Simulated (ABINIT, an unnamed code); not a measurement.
## KRb2InF6 (Fm-3m): changed settings of a GW run in ABINIT

A base run on KRb2InF6 (Fm-3m), then changed inputs.

Calculated with ABINIT 10.8.3; LDA and many-body steps on it, plane waves.

This is a report of a sequence of runs, with most program output left out.

## 1. The starting structure

The structure is cubic, space group Fm-3m (No. 225). The conventional cell has a = 9.091 Å, b = 9.091 Å, c = 9.091 Å, α = 90.00°, β = 90.00°, γ = 90.00°. Nearest to K lie 6 F at 2.47 Å. Nearest to Rb lie 12 F at 3.22 Å. Nearest to In lie 6 F at 2.07 Å. F has 1 In at 2.07 Å and 1 K at 2.47 Å and 4 Rb at 3.22 Å nearest. Farther neighbours and most contacts between anions are not listed.

The cell and positions come from the Crystallography Open Database and are kept as given unless a step says otherwise.

## 2. Screening, 2×2×2 mesh, 202 bands, screening to 141.5 eV

This step: ABINIT 10.8.3; RPA screening on LDA, plane waves, norm-conserving pseudopotentials.

The RPA dielectric matrix is built and inverted for each q.

The input, run.abi:

```
acell 3*1.0 Angstrom
rprim 
  -0.000000000000 4.545515000000 4.545515000000
  4.545515000000 -0.000000000000 4.545515000000
  4.545515000000 4.545515000000 -0.000000000000
ntypat 4
znucl 19 37 49 9
natom 10
typat 1 2 2 3 4 4 4 4 4 4
xred 
  0.500000000000 0.500000000000 0.500000000000
  0.250000000000 0.250000000000 0.250000000000
  0.750000000000 0.750000000000 0.750000000000
  0.000000000000 -0.000000000000 -0.000000000000
  0.228000000000 0.228000000000 0.772000000000
  0.772000000000 0.772000000000 0.228000000000
  0.772000000000 0.228000000000 0.228000000000
  0.228000000000 0.772000000000 0.772000000000
  0.228000000000 0.772000000000 0.228000000000
  0.772000000000 0.228000000000 0.772000000000
pp_dirpath "pseudos"
pseudos "K.upf, Rb.upf, In.upf, F.upf"
ecut 36
ngkpt 2 2 2
nshiftk 1
shiftk 0 0 0
kptopt 1
chksymbreak 0
istwfk *1
occopt 1
irdwfk 1
optdriver 3
nband 202
ecuteps 5.2
inclvkb 2
awtr 1
symchi 1
indata_prefix "in"
outdata_prefix "out"
tmpdata_prefix "tmp"
```

Started as:

```console
$ OMP_NUM_THREADS=1 mpirun -n 8 abinit run.abi > log
```

Run time: 71 s. Hardware: 8 MPI ranks of Intel Xeon 6975P-C (Granite Rapids), shared host; peak memory 4.7 GiB; 9.4 min of CPU time.

This step gave:

```yaml
eps_infinity_with_local_fields_on_this_mesh_along_the_program_s_q_direction: 2.073
the_same_without_local_fields: 2.282
plasma_frequency: 25.70 eV
plane_waves_in_the_screening_matrix: 725
```

Local fields lower ε∞ by 9 %. On a Γ-centred mesh this coarse the value itself is usually too large, while a short band sum pulls it down.

## 3. Base

The self-energy is evaluated for the states that the input lists, and the levels follow from it, in one-shot runs by the linearised quasiparticle equation.

This step: G0W0 on LDA, plane waves, norm-conserving pseudopotentials.

Edit run.abi of step 2 so:

```diff
@@ -31,8 +31,17 @@
 irdwfk 1
-optdriver 3
+optdriver 4
 nband 202
+gwcalctyp 0
+ecutsigx 36
+symsigma 1
+nkptgw 2
+kptgw 
+  0.5000000000 0.0000000000 0.0000000000
+  0.0000000000 0.0000000000 0.0000000000
+bdgw 
+  44 47
+  43 48
 ecuteps 5.2
-inclvkb 2
-awtr 1
-symchi 1
+irdscr 1
+ppmodel 1
 indata_prefix "in"
```

Run time: 32 s. Hardware: 8 MPI ranks; peak memory 3.6 GiB; 4.2 min of CPU time.

This step gave:

| Property | Result |
| --- | --- |
| G0W0 gap on the points computed | 8.934 eV |
| starting gap on the mesh | 5.266 eV |
| k of the valence top | 0.5, 0, 0 |
| k of the conduction bottom | 0, 0, 0 |
| Z at the valence top | 0.811 |
| Z at the conduction bottom | 0.886 |
| least direct G0W0 gap on the computed points | 9.229 eV |

The gap on the mesh goes from 5.27 eV to 8.93 eV, a correction of +3.67 eV.

## 4. Scissors in G

Edit run.abi of step 3 so:

```diff
@@ -46,2 +46,3 @@
 ppmodel 1
+mbpt_sciss 0.5 eV
 indata_prefix "in"
```

Elapsed: 44 s, on 8 MPI ranks; peak memory 3.4 GiB.

This step gave:

- G0W0 gap on the points computed: 8.973 eV
- starting gap on the mesh: 5.266 eV
- k of the valence top: 0.5, 0, 0
- k of the conduction bottom: 0, 0, 0
- Z at the valence top: 0.811
- Z at the conduction bottom: 0.887
- least direct G0W0 gap on the computed points: 9.27 eV

## 5. The runs together

Times are wall times on 8 MPI ranks of Intel Xeon 6975P-C (Granite Rapids), shared host, good to a factor of about two. A run's time includes the screening step that it read.

| run | mesh | bands | screening cutoff (eV) | DFT gap (eV) | gap on the mesh (eV) | direct (eV) | ε∞ used | time |
| --- | --- | --- | --- | --- | --- | --- | --- | --- |
| base | 2×2×2 | 202 | 141.5 | 5.266 | 8.934 | 9.229 | 2.07 | 1.7 min |
| scissors in G | 2×2×2 | 202 | 141.5 | 5.266 | 8.973 | 9.270 | 2.07 | 1.9 min |

## 6. Summary of results

| Item | Value |
| --- | --- |
| base | 8.934 eV |
| scissors in G | 8.973 eV |
| known limits | not at the basis limit; no spin-orbit coupling; coarse k mesh |

In words: Scissors in G: +0.039 eV against base (keys changed: mbpt_sciss). Bands and cutoff are finite, so the gap is not at the basis limit. The miss can reach some tenths of an eV and take either sign; the mesh is an error of its own. In the G0W0 runs levels were corrected at 2 k points alone, so a gap called «on the mesh» is the least over those, and an edge elsewhere would be missed. The 2×2×2 mesh is coarse for this cell, which bears on the long-range parts of exchange and screening. The many-body steps are scalar-relativistic: spin-orbit coupling is not in them.

[Paths, hosts, dates, memory and timing lines, banners, echoed tables and standing remarks are left out of the program output.]

[Logs are printed without paths, hosts, clocks, repeated set-up lines and the standing remarks that a program may print on its own settings, such as how far it seeks lower states.]

[Runs of the session that timed out or met a known fault of the program may be left out.]

[Hosts, paths, dates, database ids (printed as entryN), source tags and the programs' standing remarks are cut or masked in the printed files.]

[G0W0 gaps are taken among the corrected bands and points alone; a level outside them can change the order at an edge.]

[Where the unnamed code stands beside ABINIT at settings called matched, ABINIT's density can come from a denser mesh and the files from another edition; pairs whose starting gaps differed by over 0.03 eV were left out, so agreement reads better than it is.]
